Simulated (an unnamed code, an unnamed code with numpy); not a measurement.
## LiC: pressure against V/V0, fitted and tested on a withheld row

System: LiC, 2 Li and 2 C in the cell, space group Immm. Cell as run: a = 4.068, b = 4.068, c = 4.068 Å, angles 126.7, 107.2, 96.2°, 4 atoms. From the study “LiC: band edges against volume”.

Method: DFT PBEsol, scalar-relativistic, plane waves, PAW (unnamed code). Settings shared by all rows: cutoff 420 eV, 8×8×8 k-mesh, Gaussian occupations. Semilocal functionals usually give gaps that are too small, and light masses that are too light along with them.

Results; the value marked ? is withheld:

```
V/V0  pressure (GPa)
0.85            5.77
 0.9               ?
0.94            0.44
0.97           -0.84
1.03           -2.90
1.06           -3.71
```

Fit the rows given and predict the pressure at V/V0 = 0.9.

**Law.** The bulk modulus is B = −dP/d ln V, and it changes with volume, so the pressure is fitted as a parabola in u = ln(V/0.97). In symbols, P = c0 + c1 u + c2 u², with pressure in GPa.

**Fit.** Least squares on 5 rows gives c0 = -0.85403, c1 = -39.3045 and c2 = 81.9757.

```
V/V0          u  computed     fit  computed − fit
0.85   -0.13206      5.77   5.766           0.004
0.94  -0.031416      0.44   0.462          -0.022
0.97          0     -0.84  -0.854           0.014
1.03   0.060018     -2.90  -2.918           0.018
1.06   0.088728     -3.71  -3.696          -0.014
```

At V = 0.97, where u = 0, the slope gives B = −dP/d ln V = 39.3 GPa. The fit crosses zero pressure at u = -0.0208, V = 0.95.

**Prediction.** At V/V0 = 0.9, u = -0.074901, so the law predicts 2.550 GPa. The computed value is 2.51 GPa, 0.040 below the prediction (1.6 % of it). The row lies between fitted rows, so this is an interpolation. The miss is 2.6 times the rms residual of the fit, 0.015.

Wall times in the study that this comes from, which may hold more runs than are used here (unnamed code, PBEsol, LiC, 4 atoms, cutoff 420 eV), all on 4 threads of Arm Neoverse V2, shared host:

| run | k-mesh | dense mesh | runs | wall time |
| --- | --- | --- | --- | --- |
| SCF | 6×6×6 | – | 1 | 0.48 s |
| relaxation of atoms | 8×8×8 | – | 1 | 3.6 s |
| cell relaxation | 8×8×8 | – | 6 | 4.5 to 6.9 s each |
| SCF, dense-mesh levels and bands, from a saved state | 8×8×8 | 12×12×12 | 6 | 2.1 to 2.5 s each |
| SCF and states at listed k-points, from a saved state | 8×8×8 | – | 18 | 0.93 to 2.2 s each |

[Launcher and loader lines and one remark on files are left out of these logs.]

[Logs are printed without paths, hosts, clocks, repeated set-up lines and the standing remarks that a program may print on its own settings, such as how far it seeks lower states.]

[Hosts, paths, dates, database ids (printed as entryN), source tags and the programs' standing remarks are cut or masked in the printed files.]
